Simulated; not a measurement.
# Dielectric function and optical constants of Bi2Te3 (Tellurobismuthite)

Aim: the dielectric function of Bi2Te3 (Tellurobismuthite), and the optical constants that follow from it.

Program: an electronic-structure code. Level of theory: DFT, PBE, plane-wave PAW, default files, scalar-relativistic, independent-particle optical response without local fields. Results are calculated unless marked as measured.

Experimental background.

For Bi2Te3, rhombohedral (individual Bi2Te3, 300 K), “Metavalently bonded tellurides: the essence of improved thermoelectric performance in elemental Te” (2024, pmc:11014947) gives, by FTIR optical absorption: band gap (indirect optical gap from Tauc plot) 0.14 eV [Tauc-plot optical gap of a polycrystalline sample; carrier density not given …].

This is a report of a sequence of runs, with most program output left out.

## 1. Starting point

It takes space group R-3m (No. 166, trigonal). Conventional cell: a = 4.386 Å, b = 4.386 Å, c = 30.497 Å, α = 90.00°, β = 90.00°, γ = 120.00°. Bi has 6 Te at 3.07 to 3.25 Å nearest. Nearest to Te lie 3 Bi at 3.07 Å. Te has 6 Bi at 3.25 Å nearest. Farther neighbours and most contacts between anions are not listed.

## 2. Ground state and bands

The self-consistent density comes first; it also tells whether there is a gap, which decides the occupations and the need for a Drude term.

This step: DFT, PBE, plane-wave PAW, default files, scalar-relativistic, ground state.

input.yaml

```yaml
crystal:
  lattice:
    - [2.193, 1.2661291403, 10.1656666667]
    - [-2.193, 1.2661291403, 10.1656666667]
    - [0.0, -2.5322582807, 10.1656666667]
  atoms:
    - { symbol: Bi, position: [0.6, 0.6, 0.6] }
    - { symbol: Bi, position: [0.4, 0.4, 0.4] }
    - { symbol: Te, position: [0.7905, 0.7905, 0.7905] }
    - { symbol: Te, position: [0.2095, 0.2095, 0.2095] }
    - { symbol: Te, position: [0.0, 0.0, 0.0] }
kpoints:
  mp_grid: { grid: [6, 6, 6] }
  band_path:
    path:
      - [[0.0, 0.0, 0.0], [0.5, 0.0, 0.0], [0.5, 0.17700839, -0.17700839]]
      - [[0.82299161, 0.5, 0.17700839], [0.5, 0.5, 0.5], [0.0, 0.0, 0.0], [0.3385042, 0.0, -0.3385042]]
      - [[0.6614958, 0.3385042, 0.0], [0.5, 0.5, 0.0], [0.6614958, 0.6614958, 0.17700839], [0.5, 0.5, 0.5]]
      - [[0.5, 0.0, 0.0], [0.82299161, 0.3385042, 0.3385042]]
    npoints: 7
scf:
  occupations: { method: fermi_dirac, width: 0.05 }
  n_extra_bands: 9
hamiltonian:
  xc: pbe
  pseudopotentials: { kind: paw }
output:
  forces: true
  stress: true
  populations: true
  write_bands: true
  write_density: true
  write_potential: true
  elf: true
  volumetric_format: npy
```

Command:

```console
> dft run input.yaml --threads 4 --pin off --max-ram 8192MiB --backend cpu --events-out ev --progress --plain --runs-dir out
```

It took 9.8 s on 4 threads of Arm Neoverse V1, shared host; peak memory 0.7 GiB; 38 s of CPU time.

Numbers from this step:

```
free energy                  : -45734.1087 eV
Fermi energy                 : 9.465 eV
gap by band count            : 0.2921 eV
electrons                    : 78
symmetry operations          : 12
pressure                     : 1.901 GPa
volume                       : 169.4 Å³
gap on the path              : 0.2921 eV
least direct gap on the path : 0.2921 eV
```

There is a gap, 0.29 eV on the path, so no carriers' term is needed. The cell is left with a pressure of 1.9 GPa and forces up to 0.04 eV/Å, as it stands unrelaxed at this level.

The electronic bands at the labelled points (eV, zero at the Fermi level; v1 is the highest filled band, c1 the lowest empty one):

```csv
point,v4,v3,v2,v1,c1,c2,c3,c4
Γ,-1.85,-1.02,-1.02,-0.15,0.14,0.50,0.50,1.82
0.43 of the way,-1.92,-1.17,-1.04,-0.66,0.88,1.26,1.39,2.12
L,-3.06,-2.56,-1.07,-0.66,0.43,0.91,2.60,2.64
0.43 of the way,-2.48,-2.32,-2.05,-1.63,1.81,1.90,2.58,2.77
B1,-2.71,-2.10,-1.13,-0.93,1.05,1.30,2.38,3.09
jump to B,-2.71,-2.10,-1.13,-0.93,1.05,1.30,2.38,3.09
0.43 of the way,-1.72,-1.64,-1.45,-1.32,1.54,1.65,1.75,2.21
Z,-1.56,-1.31,-1.31,-0.59,0.70,0.99,0.99,1.50
0.43 of the way,-1.68,-1.17,-1.17,-0.46,0.51,0.75,0.75,1.68
Γ,-1.85,-1.02,-1.02,-0.15,0.14,0.50,0.50,1.82
0.43 of the way,-2.43,-0.84,-0.71,-0.58,0.59,0.99,1.14,2.43
X,-3.12,-1.77,-1.53,-0.80,0.93,1.86,1.91,3.48
jump to Q,-3.12,-1.77,-1.53,-0.80,0.93,1.86,1.91,3.48
0.57 of the way,-3.12,-1.13,-0.86,-0.77,0.72,0.85,1.08,2.94
F,-2.14,-1.97,-1.70,-1.11,0.71,1.37,1.90,2.50
0.57 of the way,-2.38,-1.71,-1.63,-1.21,0.82,1.30,1.75,2.47
P1,-2.61,-1.51,-1.47,-1.38,1.03,1.16,1.54,2.46
0.57 of the way,-2.20,-1.62,-0.97,-0.51,0.66,0.90,2.03,2.40
Z,-1.56,-1.31,-1.31,-0.59,0.70,0.99,0.99,1.50
jump to L,-3.06,-2.56,-1.07,-0.66,0.43,0.91,2.60,2.64
0.43 of the way,-2.94,-2.19,-1.18,-0.88,0.65,1.05,2.02,2.57
P,-2.61,-1.51,-1.47,-1.38,1.03,1.16,1.54,2.46
```

Electrostatic potential energy in the ac plane of the conventional cell at fractional y = 0.000, with atoms of Bi and Te within 0.2 Å of it. With pseudopotentials it is smooth inside the atoms' cores, unlike the true potential.

Ten even steps from '0' (-23 eV) to '9' (13 eV), each cell a mean:
```
77678999998667
99999887889999
99999888899999
99999999999999
77569999998567
77578999998667
99999887889999
99999988899999
67889999999876
00058999987200
56789988898865
99999999999999
99999988999999
45688988998754
00158999987300
78899988999987
99999988899999
99999887889999
77568999997567
77679999998667
99999988999999
99999888899999
99999888889999
77568999998567
```

ELF in the ac plane of the conventional cell at fractional y = 0.000, with atoms of Bi and Te within 0.2 Å of it. It is the smooth field of the valence electrons, not physical close to the nuclei.

Ten even steps from '_' (0.02) to '@' (0.60), each cell a mean:
```
++**%%@@##==::::--**%%@@##++
----::::--==++++++==--::::--
____..==**%%@@@@@@%%++::____
==------==**%%%%##++--::--==
==**%%@@%%==..__::**@@@@##++
==++##@@%%++--::==##@@%%**==
----------==++++====--::----
____..--**%%%%@@%%##++::____
========++##%%%%%%**++======
----****++--::::::==++**++--
======++##%%@@@@@@%%**++====
____..::==****##**++--..____
____..--++####%%##**==::____
==++++++**%%%%%%%%##**++++==
--==****==--::::::--++**++--
==----==**%%@@@@%%##++==----
____..--++##%%%%##**==::____
======--====++++====----====
--==##@@@@++--::==##@@%%**--
**##%%%%##--....::++%%@@%%**
::::::--++##@@@@%%**==::::::
____..--**%%@@@@%%##++::____
====------==++++++==------==
==++%%@@%%++::..--**@@@@**==
```

## 3. Spectrum

The spectrum is a sum over vertical transitions between filled and empty bands at the fixed density, so many empty bands are needed.

This step: DFT, PBE, plane-wave PAW, default files, scalar-relativistic, independent-particle optical response without local fields.

input.yaml, the sections that differ from step 2:

```yaml
kpoints:
  mp_grid: { grid: [6, 6, 6] }
scf:
  occupations: { method: gaussian, width: 0.02 }
output:
  optics:
    e_range: [0, 20]
    de: 0.05
    sigma: 0.1
    nscf_kmesh: { grid: [8, 8, 8] }
    bands: { spectra_wanted_up_to: 20 }
# crystal, hamiltonian: as in step 2
```

Elapsed: 14 min, on 4 threads; peak memory 3.1 GiB.

Numbers from this step:

- electronic dielectric constant ε∞, mean over x, y and z (by symmetry where fewer were run): 42.43
- absorption onset, first axis (α over 10⁴ cm⁻¹, or the direct gap if that lies higher): 0.5833 eV
- main peak of Im epsilon, first axis: 1.598 eV
- centre of weight of the strongest loss peak in the window: 16.14 eV
- photocurrent from vertical transitions in a film 500 nm thick on a perfect mirror (two passes), AM1.5G, no front reflection, all carriers collected: 64.20 mA/cm²
- least direct gap on the mesh: 0.2919 eV
- bands summed: 118
- spectra valid up to: 26.94 eV
- program's estimate of the k-sum error in Im epsilon: 0.35 %
- electrons in the f-sum: 59.72

The Im ε has structure finer than the step of the table below, so its rows give means over 0.5 eV, whole bins alone (the curve runs from 0 to 20 eV). Peaks (eV: height): E ∥ x or y 1.60: 105; E ∥ z 1.80: 121.

Table of Im ε by photon energy; means over each step:

```csv
photon energy (eV),E ∥ x or y,E ∥ z
0.5,2.07,1.57
1.0,24.9,15.0
1.5,89.1,70.3
2.0,52.3,80.9
2.5,18.1,24.5
3.0,8.43,10.4
3.5,4.68,5.27
4.0,2.91,2.87
4.5,2.55,1.81
5.0,2.31,1.20
5.5,2.39,1.00
6.0,3.50,2.07
6.5,7.45,4.57
7.0,5.42,5.74
7.5,4.28,5.22
8.0,2.99,3.28
8.5,2.28,2.37
9.0,1.79,1.82
9.5,1.45,1.39
10.0,1.30,1.18
10.5,1.22,1.11
11.0,1.03,0.993
11.5,0.898,0.865
12.0,0.777,0.783
12.5,0.782,0.736
13.0,0.760,0.716
13.5,0.758,0.726
14.0,0.629,0.589
14.5,0.627,0.609
15.0,0.628,0.569
15.5,0.416,0.412
16.0,0.239,0.244
16.5,0.221,0.229
17.0,0.249,0.231
17.5,0.233,0.210
18.0,0.199,0.182
18.5,0.174,0.164
19.0,0.163,0.145
19.5,0.150,0.130
```

Table of Re ε by photon energy:

```csv
photon energy (eV),E ∥ x or y,E ∥ z
0.0,43.1,41.0
0.5,50.2,46.0
1.0,66.7,62.7
1.5,43.5,73.6
2.0,-34.8,-38.1
2.5,-23.7,-30.9
3.0,-14.8,-19.1
3.5,-9.18,-12.7
4.0,-5.62,-8.15
4.5,-3.02,-5.33
5.0,-1.61,-3.14
5.5,0.194,-0.912
6.0,1.99,1.54
6.5,1.15,0.491
7.0,-2.66,-0.240
7.5,-2.29,-2.52
8.0,-2.68,-2.76
8.5,-2.23,-2.38
9.0,-1.88,-2.03
9.5,-1.47,-1.61
10.0,-1.12,-1.23
10.5,-1.01,-0.969
11.0,-0.856,-0.858
11.5,-0.684,-0.670
12.0,-0.494,-0.494
12.5,-0.335,-0.387
13.0,-0.241,-0.240
13.5,-0.241,-0.231
14.0,-0.196,-0.187
14.5,-0.114,-0.103
15.0,-0.114,-0.121
15.5,-0.259,-0.198
16.0,-0.00275,9.8e-4
16.5,0.149,0.131
17.0,0.238,0.219
17.5,0.268,0.264
18.0,0.320,0.324
18.5,0.376,0.375
19.0,0.437,0.434
19.5,0.481,0.480
20.0,0.525,0.530
```

The reflectivity at normal incidence has structure finer than the step of the table below, so its rows give means over 0.5 eV, whole bins alone (the curve runs from 0 to 20 eV). Peaks (eV: height): E ∥ x or y 2.55: 80.1, 7.90: 51.4, 15.60: 40.0; E ∥ z 3.75: 83.1, 9.15: 52.5, 15.55: 35.2.

The reflectivity at normal incidence by photon energy; means over each step:

```csv
photon energy (eV),E ∥ x or y (%),E ∥ z (%)
0.5,56.8,55.4
1.0,62.9,60.6
1.5,72.4,69.1
2.0,79.0,79.5
2.5,79.9,81.9
3.0,79.1,82.0
3.5,77.0,82.4
4.0,71.9,81.6
4.5,56.8,79.2
5.0,41.4,73.1
5.5,21.1,42.9
6.0,18.4,12.1
6.5,36.1,25.8
7.0,46.1,33.8
7.5,45.7,44.8
8.0,50.9,50.8
8.5,50.1,51.3
9.0,49.8,51.7
9.5,47.4,50.8
10.0,42.8,47.0
10.5,41.0,42.3
11.0,40.7,41.2
11.5,38.5,38.9
12.0,34.8,35.0
12.5,29.0,31.6
13.0,26.2,27.1
13.5,25.8,26.3
14.0,25.9,26.9
14.5,22.6,22.8
15.0,23.4,24.4
15.5,35.8,32.8
16.0,28.9,28.2
16.5,16.6,17.2
17.0,11.1,12.1
17.5,9.65,9.91
18.0,7.70,7.60
18.5,5.82,5.85
19.0,4.39,4.44
19.5,3.47,3.43
```

Refractive index n and extinction k against photon energy:

```csv
photon energy (eV),"n, E ∥ x or y","k, E ∥ x or y","n, E ∥ z","k, E ∥ z"
0,6.57,0,6.40,0
1,8.28,1.39,7.96,0.832
2,3.55,6.89,4.97,7.92
3,1.04,3.98,1.12,4.51
4,0.595,2.44,0.492,2.90
5,0.760,1.48,0.342,1.81
6,1.68,0.918,1.39,0.633
7,1.29,2.08,1.71,1.78
8,0.802,1.82,0.853,1.87
9,0.599,1.50,0.595,1.54
10,0.545,1.19,0.484,1.21
11,0.496,1.05,0.477,1.04
12,0.455,0.837,0.466,0.843
13,0.524,0.718,0.508,0.706
14,0.471,0.646,0.447,0.622
15,0.514,0.615,0.478,0.591
16,0.342,0.346,0.343,0.341
17,0.542,0.236,0.519,0.225
18,0.590,0.167,0.589,0.153
19,0.672,0.122,0.667,0.108
20,0.730,0.0922,0.732,0.0795
```

The loss function −Im 1/ε at q → 0 has structure finer than the step of the table below, so its rows give means over 0.5 eV, whole bins alone (the curve runs from 0 to 20 eV). Peaks (eV: height): E ∥ x or y 16.05: 4.29; E ∥ z 5.70: 0.848, 16.05: 4.31.

The loss function −Im 1/ε at q → 0 by energy loss; means over each step:

```csv
energy loss (eV),E ∥ x or y,E ∥ z
0.5,6.6e-4,6.5e-4
1.0,0.00433,0.00337
1.5,0.00835,0.00660
2.0,0.0136,0.0102
2.5,0.0203,0.0156
3.0,0.0292,0.0216
3.5,0.0434,0.0275
4.0,0.0747,0.0381
4.5,0.164,0.0578
5.0,0.302,0.112
5.5,0.406,0.542
6.0,0.229,0.404
6.5,0.126,0.207
7.0,0.150,0.171
7.5,0.174,0.156
8.0,0.186,0.177
8.5,0.227,0.212
9.0,0.269,0.248
9.5,0.343,0.310
10.0,0.438,0.408
10.5,0.492,0.511
11.0,0.578,0.587
11.5,0.710,0.725
12.0,0.927,0.910
12.5,1.08,1.08
13.0,1.19,1.24
13.5,1.20,1.25
14.0,1.47,1.55
14.5,1.55,1.60
15.0,1.53,1.68
15.5,2.00,2.14
16.0,4.01,3.93
16.5,3.14,3.23
17.0,2.13,2.31
17.5,1.84,1.85
18.0,1.41,1.33
18.5,1.01,0.973
19.0,0.754,0.702
19.5,0.594,0.528
```

From ε follow the optical constants at some laser and lamp lines:

```csv
wavelength (nm),n xy,k xy,R (%) xy,1/α xy,n z,k z,R (%) z,1/α z
800,8.33,6.196,73.4,10 nm,9.34,4.154,69.9,15 nm
532,2.09,5.664,79.9,7.5 nm,2.52,6.545,81.7,6.5 nm
450,1.28,4.471,79.6,8.0 nm,1.43,5.106,82.1,7.0 nm
405,0.98,3.865,79.2,8.3 nm,1.06,4.388,81.9,7.3 nm
365,0.77,3.277,77.7,8.9 nm,0.78,3.795,82.2,7.7 nm
308,0.59,2.413,71.7,10 nm,0.49,2.866,81.3,8.6 nm
248,0.76,1.480,42.5,13 nm,0.34,1.806,73.0,11 nm
```

In reflection the computed colour is near white: x = 0.312, y = 0.329, luminous reflectivity 80 %.

The f-sum over the summed bands holds 59.7 of the cell's 78 electrons outside the frozen cores, 50 of which lie in bands more than 12 eV below the Fermi level, whose transitions come at higher energies. Up to 20 eV the strength has a mean oscillator energy of 2.4 eV, well above the main peak, so higher transitions carry much of it.

## 4. What came out

```yaml
gap_on_the_path: 0.292 eV
least_direct_gap_on_the_path: 0.292 eV
electronic_dielectric_constant_eps_infinity_mean_over_x_y_and_z_by_symmetry_where_fewer_were_run_independent_particles: 42.4
absorption_onset_first_axis_alpha_over_1e4_cm_minus1_or_the_direct_gap_if_that_lies_higher: 0.583 eV
main_peak_of_im_epsilon_first_axis: 1.60 eV
centre_of_weight_of_the_strongest_loss_peak_in_the_window_first_axis: 16.1 eV
photocurrent_from_vertical_transitions_in_a_film_500_nm_thick_on_a_perfect_mirror_two_passes_am1p5g_no_front_reflection_all_carriers_collected: 64.2 mA/cm²
```

In words: At this level (PBE, independent particles) Bi2Te3 has a mean ε∞ = 42.4 and n = 7.91 at 1550 nm (E ∥ x); absorption sets in near 0.6 eV, and Im ε peaks at 1.6 eV (E ∥ x). The gap on the path is direct, 0.29 eV. The absorption coefficient passes 10⁴ cm⁻¹ at 0.58 eV, in the infrared, so it absorbs across the visible. The strongest loss structure up to 20 eV has its centre of weight at 16.1 eV; a free-electron gas of the 59.7 electrons in the f-sum would put its plasmon at 22.0 eV. Distinct maxima of Im ε, read by a parabola through the highest points, lie at 1.60 eV (105) and 6.58 eV (8.4) for E ∥ x or y. The f-sum over the summed bands holds 59.7 of the cell's 78 electrons outside the frozen cores, 50 of which lie in bands more than 12 eV below the Fermi level, whose transitions come at higher energies. Up to 20 eV the strength has a mean oscillator energy of 2.4 eV, well above the main peak, so higher transitions carry much of it. In reflection the computed colour is near white: x = 0.312, y = 0.329, luminous reflectivity 80 %. Excitons and phonon-assisted transitions are missing, and so are local fields; PBE gaps are as a rule too small, which pulls the onset down and ε∞ up, while the missing spin-orbit coupling works the other way with such heavy atoms. In the base run ε includes the program's bounded estimate of what the bands above those summed add. Spin-orbit coupling is left out although heavy atoms are present. Besides steps told in other documents, this task had 1 step that ran out of time; those not told in a step above aren't shown.

Calculation against experiment:

| quantity | measured | PBE |
| --- | --- | --- |
| band gap (least gap) (eV) | 0.14 | 0.29 (+0.15 eV) |

Measured values from pmc:11014947 (2024).

**Verdict.** The band gap is off by +0.15 eV. An optical gap can lie under the band gap by the exciton's binding. Spin-orbit coupling, left out here, can change the gap with such heavy elements. Zero-point and thermal motion shift the measured gap. No cell relaxation is part of this session.

[Logs are printed without paths, hosts, clocks, repeated set-up lines and the standing remarks that a program may print on its own settings, such as how far it seeks lower states.]

[Hosts, paths, dates, database ids (printed as entryN), source tags and the programs' standing remarks are cut or masked in the printed files.]
